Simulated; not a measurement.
# Electron–phonon renormalisation of the gap of CaO (Lime), part 3 of 5

How does the gap of CaO (Lime) change when the atoms vibrate?

DFT PBE, scalar-relativistic, plane waves, PAW; PAW set soft_1.

So far, gap on the ground-state mesh (eV): step 2 (run at the given cell) 3.66; step 3 (curvature at the band edges) 3.66; step 5 (phonons) 3.71. Also highest frequency (cm⁻¹): step 5 542.

## 6. Reference at rest

The undisplaced cell with the same mesh and settings, so that errors cancel in the differences.

System of this step: CaO (Lime). The cell holds 54 atoms: 27 Ca and 27 O. Its edges and angles: a = 10.210 Å, b = 10.210 Å, c = 10.210 Å, α = 60.0°, β = 60.0°, γ = 60.0°. It derives from CaO, repeated 3×3×3.

Input file input.yaml:

```yaml
crystal:
  lattice:
    - [0.0, 7.2195, 7.2195]
    - [7.2195, 0.0, 7.2195]
    - [7.2195, 7.2195, 0.0]
  atoms:
    - { symbol: Ca, position: [0.0, 0.0, 0.0] }
    - { symbol: Ca, position: [0.3333333333, 0.0, 0.0] }
    - { symbol: Ca, position: [0.6666666667, 0.0, 0.0] }
    - { symbol: Ca, position: [0.0, 0.3333333333, 0.0] }
    - { symbol: Ca, position: [0.3333333333, 0.3333333333, 0.0] }
    - { symbol: Ca, position: [0.6666666667, 0.3333333333, 0.0] }
    - { symbol: Ca, position: [0.0, 0.6666666667, 0.0] }
    - { symbol: Ca, position: [0.3333333333, 0.6666666667, 0.0] }
    - { symbol: Ca, position: [0.6666666667, 0.6666666667, 0.0] }
    - { symbol: Ca, position: [0.0, 0.0, 0.3333333333] }
    - { symbol: Ca, position: [0.3333333333, 0.0, 0.3333333333] }
    - { symbol: Ca, position: [0.6666666667, 0.0, 0.3333333333] }
    - { symbol: Ca, position: [0.0, 0.3333333333, 0.3333333333] }
    - { symbol: Ca, position: [0.3333333333, 0.3333333333, 0.3333333333] }
    - { symbol: Ca, position: [0.6666666667, 0.3333333333, 0.3333333333] }
    - { symbol: Ca, position: [0.0, 0.6666666667, 0.3333333333] }
    - { symbol: Ca, position: [0.3333333333, 0.6666666667, 0.3333333333] }
    - { symbol: Ca, position: [0.6666666667, 0.6666666667, 0.3333333333] }
    - { symbol: Ca, position: [0.0, 0.0, 0.6666666667] }
    - { symbol: Ca, position: [0.3333333333, 0.0, 0.6666666667] }
    - { symbol: Ca, position: [0.6666666667, 0.0, 0.6666666667] }
    - { symbol: Ca, position: [0.0, 0.3333333333, 0.6666666667] }
    - { symbol: Ca, position: [0.3333333333, 0.3333333333, 0.6666666667] }
    - { symbol: Ca, position: [0.6666666667, 0.3333333333, 0.6666666667] }
    - { symbol: Ca, position: [0.0, 0.6666666667, 0.6666666667] }
    - { symbol: Ca, position: [0.3333333333, 0.6666666667, 0.6666666667] }
    - { symbol: Ca, position: [0.6666666667, 0.6666666667, 0.6666666667] }
    - { symbol: O, position: [0.1666666667, 0.1666666667, 0.1666666667] }
    - { symbol: O, position: [0.5, 0.1666666667, 0.1666666667] }
    - { symbol: O, position: [0.8333333333, 0.1666666667, 0.1666666667] }
    - { symbol: O, position: [0.1666666667, 0.5, 0.1666666667] }
    - { symbol: O, position: [0.5, 0.5, 0.1666666667] }
    - { symbol: O, position: [0.8333333333, 0.5, 0.1666666667] }
    - { symbol: O, position: [0.1666666667, 0.8333333333, 0.1666666667] }
    - { symbol: O, position: [0.5, 0.8333333333, 0.1666666667] }
    - { symbol: O, position: [0.8333333333, 0.8333333333, 0.1666666667] }
    - { symbol: O, position: [0.1666666667, 0.1666666667, 0.5] }
    - { symbol: O, position: [0.5, 0.1666666667, 0.5] }
    - { symbol: O, position: [0.8333333333, 0.1666666667, 0.5] }
    - { symbol: O, position: [0.1666666667, 0.5, 0.5] }
    - { symbol: O, position: [0.5, 0.5, 0.5] }
    - { symbol: O, position: [0.8333333333, 0.5, 0.5] }
    - { symbol: O, position: [0.1666666667, 0.8333333333, 0.5] }
    - { symbol: O, position: [0.5, 0.8333333333, 0.5] }
    - { symbol: O, position: [0.8333333333, 0.8333333333, 0.5] }
    - { symbol: O, position: [0.1666666667, 0.1666666667, 0.8333333333] }
    - { symbol: O, position: [0.5, 0.1666666667, 0.8333333333] }
    - { symbol: O, position: [0.8333333333, 0.1666666667, 0.8333333333] }
    - { symbol: O, position: [0.1666666667, 0.5, 0.8333333333] }
    - { symbol: O, position: [0.5, 0.5, 0.8333333333] }
    - { symbol: O, position: [0.8333333333, 0.5, 0.8333333333] }
    - { symbol: O, position: [0.1666666667, 0.8333333333, 0.8333333333] }
    - { symbol: O, position: [0.5, 0.8333333333, 0.8333333333] }
    - { symbol: O, position: [0.8333333333, 0.8333333333, 0.8333333333] }
kpoints:
  mp_grid: { grid: [2, 2, 2] }
hamiltonian:
  xc: pbe
  pseudopotentials: { kind: paw, paw: { folder: soft_1 } }
scf:
  occupations: { method: gaussian, width: 0.01 }
  n_extra_bands: 13
output:
  stress: true
  eigenvalues: true
  eigenstates:
    kpoints: [[0.0, 0.0, 0.0], [0.0, 0.5, 0.5], [0.5, 0.0, 0.5], [0.5, 0.5, 0.0]]
```

The run is started by

```
> dft run input.yaml --threads 4 --pin off --max-ram 10240MiB --backend cpu --events-out ev --progress --plain --runs-dir out
```

Numbers of over 12 decimals in the logs are rounded to 6 here.

The log of the run:

```text
[...]
Crystal: 54 atoms, lattice volume = 752.578 Å³
Basis set: ecut = 420 eV, 14649 PW (Γ)
Bands: 229, of which v1, the nominal top of the filled ones, is band 216 counted from 1 (215 counted from 0)
Symmetry: 1296 space group operations
[...]
k-points: 3 of 8
[...]
SCF iter   1: F=—  HF=-64484.859146 eV  |F-HF|=—  |Δ(HF+E_count)|=         —  Δρ=1.03e-1  dr2=7.28e1  ethr=3.10e-3  ⟨swp⟩=8.0  Hψ=3051  notcnv=0
[...]
SCF iter   8: F=-64468.636512 eV  HF=-64468.636512 eV  |F-HF|=4.60e-8  |Δ(HF+E_count)|=   1.82e-6  Δρ=2.51e-6  dr2=2.65e-8  ethr=2.31e-11  ⟨swp⟩=11.3  Hψ=4138  notcnv=0
SCF 1 converged in 8 iterations: F = -64468.636512 eV  dr2 = 2.65e-8
[...]
SCF converged after 8 iterations
Free energy (F): -64468.636512 eV
[...]
Internal energy: -64468.636512 eV  (E = F + TS)
E sigma→0 (E₀):  -64468.636512 eV
Fermi energy:    9.484821 eV
[...]
--- Stress (GPa, compression-positive) ---
        1.190067       0.000000      -0.000000
        0.000000       1.190067      -0.000000
       -0.000000       0.000000       1.190067
  P = ⅓ Tr σ = 1.1901 GPa (11.901 kbar)
--- Band table (eV) ---
  k-point 0: bands = [... 212 lower, 7.2994, 7.6572, 7.6572, 7.6572, 11.8050, 11.8050, 11.8050, 11.8050, ... 9 higher]
  k-point 1: bands = [... 212 lower, 7.3126, 7.3126, 7.3126, 7.3126, 12.1543, 12.1543, 12.1543, 12.1543, ... 9 higher]
  k-point 2: bands = [... 212 lower, 7.4727, 7.4727, 7.4727, 7.4727, 11.3124, 12.6853, 12.6853, 12.6853, ... 9 higher]
```

It took 23 s on 4 threads of Arm Neoverse V2, shared host; peak memory 3.3 GiB.

This step gave:

```yaml
free_energy: -64468.6365 eV
pressure: 1.190 GPa
energy_per_atom: -1193.8636 eV
```

From the run's Fermi level; bands 1 to 216 are filled. Levels at the listed points:

| k1 | k2 | k3 | band 214 (eV) | band 215 (eV) | band 216 (eV) | band 217 (eV) | band 218 (eV) | band 219 (eV) |
| --- | --- | --- | --- | --- | --- | --- | --- | --- |
| 0 | 0 | 0 | -1.828 | -1.828 | -1.828 | 2.32 | 2.32 | 2.32 |
| 0 | 0.5 | 0.5 | -2.012 | -2.012 | -2.012 | 1.828 | 3.2 | 3.2 |
| 0.5 | 0 | 0.5 | -2.012 | -2.012 | -2.012 | 1.828 | 3.2 | 3.2 |
| 0.5 | 0.5 | 0 | -2.012 | -2.012 | -2.012 | 1.828 | 3.2 | 3.2 |

The run ends at a pressure of 1.19 GPa.

## 7. Displaced supercell, sign 1

All modes are displaced at once by their r.m.s. amplitudes at 0 K with random signs.

Input file input.yaml:

```yaml
crystal:
  lattice:
    - [0.0, 7.2195, 7.2195]
    - [7.2195, 0.0, 7.2195]
    - [7.2195, 7.2195, 0.0]
  atoms:
    - { symbol: Ca, position: [0.0046780222, 0.0040587635, -0.0055773309] }
    - { symbol: Ca, position: [0.338317936, -0.0015362399, -8.24196e-05] }
    - { symbol: Ca, position: [0.6653294717, 0.0076658813, -0.0015353714] }
    - { symbol: Ca, position: [-0.0030048969, 0.3346049118, 0.0013312178] }
    - { symbol: Ca, position: [0.3314810757, 0.338322766, -0.0014980609] }
    - { symbol: Ca, position: [0.6649164052, 0.3287164924, 0.003251287] }
    - { symbol: Ca, position: [6.76071e-05, 0.6691600263, 0.001685904] }
    - { symbol: Ca, position: [0.3431680581, 0.6551869326, 0.0085113849] }
    - { symbol: Ca, position: [0.6666837614, 0.6668456721, 0.0001779233] }
    - { symbol: Ca, position: [-0.0049864283, -0.005055087, 0.3427263907] }
    - { symbol: Ca, position: [0.3374510307, -0.0076605464, 0.3375446158] }
    - { symbol: Ca, position: [0.661358447, 0.0067986465, 0.3237198012] }
    - { symbol: Ca, position: [0.0019085811, 0.3274147899, 0.3354889311] }
    - { symbol: Ca, position: [0.3285981063, 0.3320211724, 0.33397064] }
    - { symbol: Ca, position: [0.6602870974, 0.3411629815, 0.3364903469] }
    - { symbol: Ca, position: [0.0029220397, 0.6644030246, 0.3348493618] }
    - { symbol: Ca, position: [0.3282286849, 0.6701297064, 0.3352079772] }
    - { symbol: Ca, position: [0.6659059275, 0.6608387478, 0.3331704648] }
    - { symbol: Ca, position: [-0.003826682, 0.0013435592, 0.6620469481] }
    - { symbol: Ca, position: [0.326632108, 0.0119902551, 0.65689317] }
    - { symbol: Ca, position: [0.6577594427, 0.0013485679, 0.665157652] }
    - { symbol: Ca, position: [0.0089233344, 0.3412319172, 0.6560845458] }
    - { symbol: Ca, position: [0.3251219559, 0.3338116284, 0.6769143648] }
    - { symbol: Ca, position: [0.6747001671, 0.330002584, 0.657331721] }
    - { symbol: Ca, position: [0.0009250854, 0.6617150577, 0.6708003711] }
    - { symbol: Ca, position: [0.3249821414, 0.6654803546, 0.6746428089] }
    - { symbol: Ca, position: [0.673074072, 0.6678126482, 0.6547280266] }
    - { symbol: O, position: [0.1620179743, 0.1714879139, 0.1647284935] }
    - { symbol: O, position: [0.5069430203, 0.1628302363, 0.1605228216] }
    - { symbol: O, position: [0.8251593658, 0.177794882, 0.1681759043] }
    - { symbol: O, position: [0.1596794764, 0.4931830002, 0.1710758033] }
    - { symbol: O, position: [0.5008868489, 0.5044282287, 0.1658668693] }
    - { symbol: O, position: [0.8384118223, 0.5027140613, 0.1629844371] }
    - { symbol: O, position: [0.1624389161, 0.8274985127, 0.1678261483] }
    - { symbol: O, position: [0.4916841876, 0.8384232661, 0.1696908053] }
    - { symbol: O, position: [0.8463526571, 0.8196890316, 0.1747690297] }
    - { symbol: O, position: [0.1719424616, 0.1622326658, 0.4996136302] }
    - { symbol: O, position: [0.4933057284, 0.173813658, 0.5048594124] }
    - { symbol: O, position: [0.8404457105, 0.1468477967, 0.5100450976] }
    - { symbol: O, position: [0.1730611731, 0.5021380858, 0.5048821326] }
    - { symbol: O, position: [0.5145477339, 0.500063832, 0.4934867249] }
    - { symbol: O, position: [0.8376450953, 0.5018543375, 0.4954025645] }
    - { symbol: O, position: [0.1749325886, 0.8283589526, 0.5101051325] }
    - { symbol: O, position: [0.4995535239, 0.8433846226, 0.4954897142] }
    - { symbol: O, position: [0.8294449147, 0.8393871998, 0.4989470051] }
    - { symbol: O, position: [0.1674353658, 0.1628635658, 0.8259583261] }
    - { symbol: O, position: [0.4942484621, 0.1667685436, 0.8415054007] }
    - { symbol: O, position: [0.8386318937, 0.1653321375, 0.8345621102] }
    - { symbol: O, position: [0.1619257663, 0.5012448943, 0.8445561138] }
    - { symbol: O, position: [0.5124934314, 0.4941267427, 0.8266242862] }
    - { symbol: O, position: [0.8271605047, 0.5045815631, 0.8243165817] }
    - { symbol: O, position: [0.1752837432, 0.8243663209, 0.8370207965] }
    - { symbol: O, position: [0.5067396874, 0.8350689781, 0.8237729256] }
    - { symbol: O, position: [0.8337141346, 0.8299396126, 0.8381600774] }
kpoints:
  mp_grid: { grid: [2, 2, 2] }
hamiltonian:
  xc: pbe
  pseudopotentials: { kind: paw, paw: { folder: soft_1 } }
scf:
  occupations: { method: gaussian, width: 0.01 }
  n_extra_bands: 13
output:
  forces: true
  stress: true
  eigenvalues: true
  eigenstates:
    kpoints: [[0.0, 0.0, 0.0], [0.0, 0.5, 0.5], [0.5, 0.0, 0.5], [0.5, 0.5, 0.0]]
```

The log of the run:

```text
[...]
Crystal: 54 atoms, lattice volume = 752.578 Å³
Basis set: ecut = 420 eV, 14649 PW (Γ), exchange–correlation on 144×144×144 points (8 copies of the dense FFT grid, shifted against one another)
Bands: 229, of which v1, the nominal top of the filled ones, is band 216 counted from 1 (215 counted from 0)
Symmetry: 1 space group operations
[...]
k-points: 8
[...]
SCF iter   1: F=—  HF=-64483.672436 eV  |F-HF|=—  |Δ(HF+E_count)|=         —  Δρ=1.02e-1  dr2=7.30e1  ethr=3.10e-3  ⟨swp⟩=8.9  Hψ=8817  notcnv=0
[...]
SCF iter  11: F=-64467.221360 eV  HF=-64467.221360 eV  |F-HF|=3.89e-9  |Δ(HF+E_count)|=   2.23e-7  Δρ=1.93e-6  dr2=2.49e-8  ethr=2.31e-11  ⟨swp⟩=10.2  Hψ=8588  notcnv=0
SCF 1 converged in 11 iterations: F = -64467.221360 eV  dr2 = 2.49e-8
[...]
SCF converged after 11 iterations
Free energy (F): -64467.221360 eV
[...]
Internal energy: -64467.221360 eV  (E = F + TS)
E sigma→0 (E₀):  -64467.221360 eV
Fermi energy:    9.514227 eV
[...]
--- Forces (eV/Å), atoms counted from 1 ---
  atom   1  Ca    -0.28593858     0.24381483    -0.46030103
  atom   2  Ca     0.02321240    -0.30206817    -0.28773291
  atom   3  Ca    -0.70292444     0.13252699    -0.20296304
  atom   4  Ca     0.19278434     0.11560529    -0.20669119
  atom   5  Ca    -0.16301821     0.18628307    -0.23151833
  atom   6  Ca    -0.24463171    -0.27351469     0.86187203
  atom   7  Ca     0.23851028     0.06258608    -0.00828542
  atom   8  Ca    -0.06743153    -1.32520821     0.45944034
  atom   9  Ca    -0.19367473    -0.21246369     0.35820015
  atom  10  Ca    -0.30359271    -0.48023060     0.30391187
  atom  11  Ca     0.04109040    -0.37245807     0.08431235
  atom  12  Ca    -0.03321494     1.06629559     0.00871302
  atom  13  Ca    -0.14652684    -0.37448314     0.28426623
  atom  14  Ca    -0.03825575     0.26860742     0.35537880
  atom  15  Ca    -0.73910679    -0.01985520    -0.19736003
  atom  16  Ca     0.02985609    -0.65965089     0.02612052
  atom  17  Ca    -0.09120027     0.22514083     0.23078820
  atom  18  Ca     0.32764083     0.10885516     0.90242156
  atom  19  Ca     0.29643131     1.07384999    -0.21505371
  atom  20  Ca    -0.40908056     1.28193632    -0.56159476
  atom  21  Ca    -0.12983415     0.41086704    -0.01293018
  atom  22  Ca     0.31745581    -0.06961151    -1.12319367
  atom  23  Ca    -0.46121488     0.27638789     0.34642925
  atom  24  Ca     0.83591546     0.39677268    -0.13840588
  atom  25  Ca     0.69249745    -0.30896118    -0.00126519
  atom  26  Ca     0.03740649     0.63016435     0.74161262
  atom  27  Ca     0.62571230    -0.10757149    -0.40619409
  atom  28  O     -0.21022110     0.23701290    -0.21335117
  atom  29  O      0.65276443    -0.14307761    -0.13217327
  atom  30  O     -0.31102860     0.26873456    -0.07946600
  atom  31  O      0.02071924     0.79419579     0.53057067
  atom  32  O      0.04991768     0.18546410    -0.40780871
  atom  33  O      0.04603534    -0.10941925    -0.62753331
  atom  34  O      0.23696935     0.53277467     0.49833775
  atom  35  O     -0.36737214     0.19376219     0.03235416
  atom  36  O      0.48806938    -0.96101309     0.08818872
  atom  37  O      0.20748699    -0.64429970     0.19641661
  atom  38  O     -0.15678804    -0.34682481     0.17985817
  atom  39  O      0.43487097    -0.83186157     0.50836599
  atom  40  O     -0.21777630    -0.25863522    -0.25314510
  atom  41  O      0.29236607    -0.22934981    -0.74301641
  atom  42  O     -0.33839945     0.19766405    -0.29342040
  atom  43  O     -0.35329826    -0.79044883    -0.31750346
  atom  44  O     -0.36180355    -0.06737939    -0.17482484
  atom  45  O     -0.28816354     0.30220540     0.10515590
  atom  46  O      0.71878423     0.13907779     0.43698730
  atom  47  O     -0.26443565    -0.20063190     0.25487183
  atom  48  O     -0.16057571    -0.24950580    -0.10628224
  atom  49  O     -0.74922550    -0.37589413     0.03959354
  atom  50  O      0.32256258    -0.17411197    -0.46864747
  atom  51  O      0.00734018     0.77988821     0.34980377
  atom  52  O      0.18706239    -0.29306037     0.04706874
  atom  53  O      0.45946958     0.27244211    -0.43696551
  atom  54  O      0.00578614    -0.20127113     0.07661045
  max |Σ_I F_I| component: 5.39e-5 eV/Å
--- Stress (GPa, compression-positive) ---
        1.666888       0.022223       0.006225
        0.022223       2.122671      -0.024523
        0.006225      -0.024523       1.818825
  P = ⅓ Tr σ = 1.8695 GPa (18.695 kbar)
--- Band table (eV; the first three rows and the last of 8) ---
  k-point 0: bands = [... 212 lower, 7.4467, 7.6981, 7.7046, 7.7287, 11.6730, 11.7425, 11.7827, 11.8348, ... 9 higher]
  k-point 1: bands = [... 212 lower, 7.3227, 7.3749, 7.4493, 7.5270, 11.9764, 12.0219, 12.0944, 12.1922, ... 9 higher]
  k-point 2: bands = [... 212 lower, 7.3094, 7.3425, 7.4768, 7.5252, 12.0172, 12.0479, 12.1042, 12.1061, ... 9 higher]
  k-point 7: bands = [... 212 lower, 7.3385, 7.3625, 7.4551, 7.4922, 12.0063, 12.0326, 12.0604, 12.1781, ... 9 higher]
```

Wall time 85 s (4 threads); peak memory 4.2 GiB; 5.6 min of CPU time.

This step gave:

| Quantity | Value |
| --- | --- |
| free energy | -64467.2214 eV |
| pressure | 1.869 GPa |
| energy per atom | -1193.8374 eV |

From the run's Fermi level; bands 1 to 216 are filled. Levels at the listed points:

| k1 | k2 | k3 | band 214 (eV) | band 215 (eV) | band 216 (eV) | band 217 (eV) | band 218 (eV) | band 219 (eV) |
| --- | --- | --- | --- | --- | --- | --- | --- | --- |
| 0 | 0 | 0 | -1.816 | -1.81 | -1.786 | 2.159 | 2.228 | 2.268 |
| 0 | 0.5 | 0.5 | -2.004 | -1.962 | -1.91 | 1.806 | 2.947 | 3.036 |
| 0.5 | 0 | 0.5 | -2.021 | -1.944 | -1.915 | 1.786 | 2.996 | 3.02 |
| 0.5 | 0.5 | 0 | -1.997 | -1.975 | -1.945 | 1.804 | 2.947 | 3.043 |

Force (size) by element, in eV/Å:

| element | atoms | mean | spread (r.m.s.) | least | largest |
| --- | --- | --- | --- | --- | --- |
| Ca | 27 | 0.72 | 0.33 | 0.25 | 1.46 |
| O | 27 | 0.62 | 0.24 | 0.22 | 1.08 |

The atoms with the largest values:

| atom | x, y, z (Å) | force (eV/Å) |
| --- | --- | --- |
| Ca20 | 4.83, 7.10, 2.44 | -0.41, 1.28, -0.56 |
| Ca8 | 4.79, 2.54, 7.21 | -0.07, -1.33, 0.46 |
| Ca22 | 7.20, 4.80, 2.53 | 0.32, -0.07, -1.12 |
| Ca19 | 4.79, 4.75, -0.02 | 0.30, 1.07, -0.22 |
| O36 | 7.18, 7.37, 12.03 | 0.49, -0.96, 0.09 |
| O39 | 4.74, 9.75, 7.13 | 0.43, -0.83, 0.51 |
| Ca12 | 2.39, 7.11, 4.82 | -0.03, 1.07, 0.01 |
| Ca26 | 9.68, 7.22, 7.15 | 0.04, 0.63, 0.74 |

The run ends at a pressure of 1.87 GPa, with forces up to 1.5 eV/Å.

[end of part 3 of 5]

[Launcher and loader lines and one remark on files are left out of these logs.]

[Logs are printed without paths, hosts, clocks, repeated set-up lines and the standing remarks that a program may print on its own settings, such as how far it seeks lower states.]

[Hosts, paths, dates, database ids (printed as entryN), source tags and the programs' standing remarks are cut or masked in the printed files.]
